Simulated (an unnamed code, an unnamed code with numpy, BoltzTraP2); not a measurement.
# Calculated records

```
! title: What limits the mobility in CuCl
! method: DFT LDA, scalar-relativistic, plane waves, PAW
! program: the unnamed code and the unnamed code with numpy post-processing
! settings of one run: cutoff 420 eV, 9×9×9 k-mesh, fixed occupations
! cost: 3 runs, 1.9 min in all on 2 threads of Arm Neoverse V2, shared host (the runs of this entry)
! notes: The continuum model cannot tell whether a carrier traps itself on a few atoms, as holes do in many halides and oxides. Two models stand side by side: the polaron model dresses the carrier and counts polar modes alone, while the relaxation-time model keeps the bare mass and adds acoustic and impurity scattering, so their mobilities need not agree. Hellwarth’s formula also reads low where kT is well under the phonon energy, by about 3kT/2ħω. These are closed-form models on parabolic, isotropic bands, good for trends. They leave out intervalley, optical deformation and piezoelectric scattering, so where polar coupling is weak the mobilities can be several times too high, for holes up to ten times. [rest of the remark cut]
! electron polaron: α = 0.421, binding 11.4 meV, Hellwarth mobility (polar modes) 411 cm²/Vs at 300 K
! hole polaron: α = 1.21, binding 33.3 meV, Hellwarth mobility (polar modes) 17.8 cm²/Vs at 300 K
! electron mobility, model, 300 K, 1e17 cm⁻³: 369 cm²/Vs
! hole mobility, model, 300 K, 1e17 cm⁻³: 19.3 cm²/Vs
! electron hydrogenic level: 50.6 meV, effective-mass donor or acceptor, conductivity mass and static constant
! electron bohr radius: 19.4 Å
! Fröhlich estimate of the gap shift: -43.9 meV, zero-point, weak-coupling estimate
CELL_PARAMETERS angstrom
1.84126 1.06305 3.00652
-1.84126 1.06305 3.00652
0.00000 -2.12610 3.00652
ATOMIC_POSITIONS crystal
Cu 0.99149 0.99149 0.99149
Cl 0.24151 0.24151 0.24151
```

[Launcher and loader lines and one remark on files are left out of these logs.]

[Logs are printed without paths, hosts, clocks, repeated set-up lines and the standing remarks that a program may print on its own settings, such as how far it seeks lower states.]

[Hosts, paths, dates, database ids (printed as entryN), source tags and the programs' standing remarks are cut or masked in the printed files.]
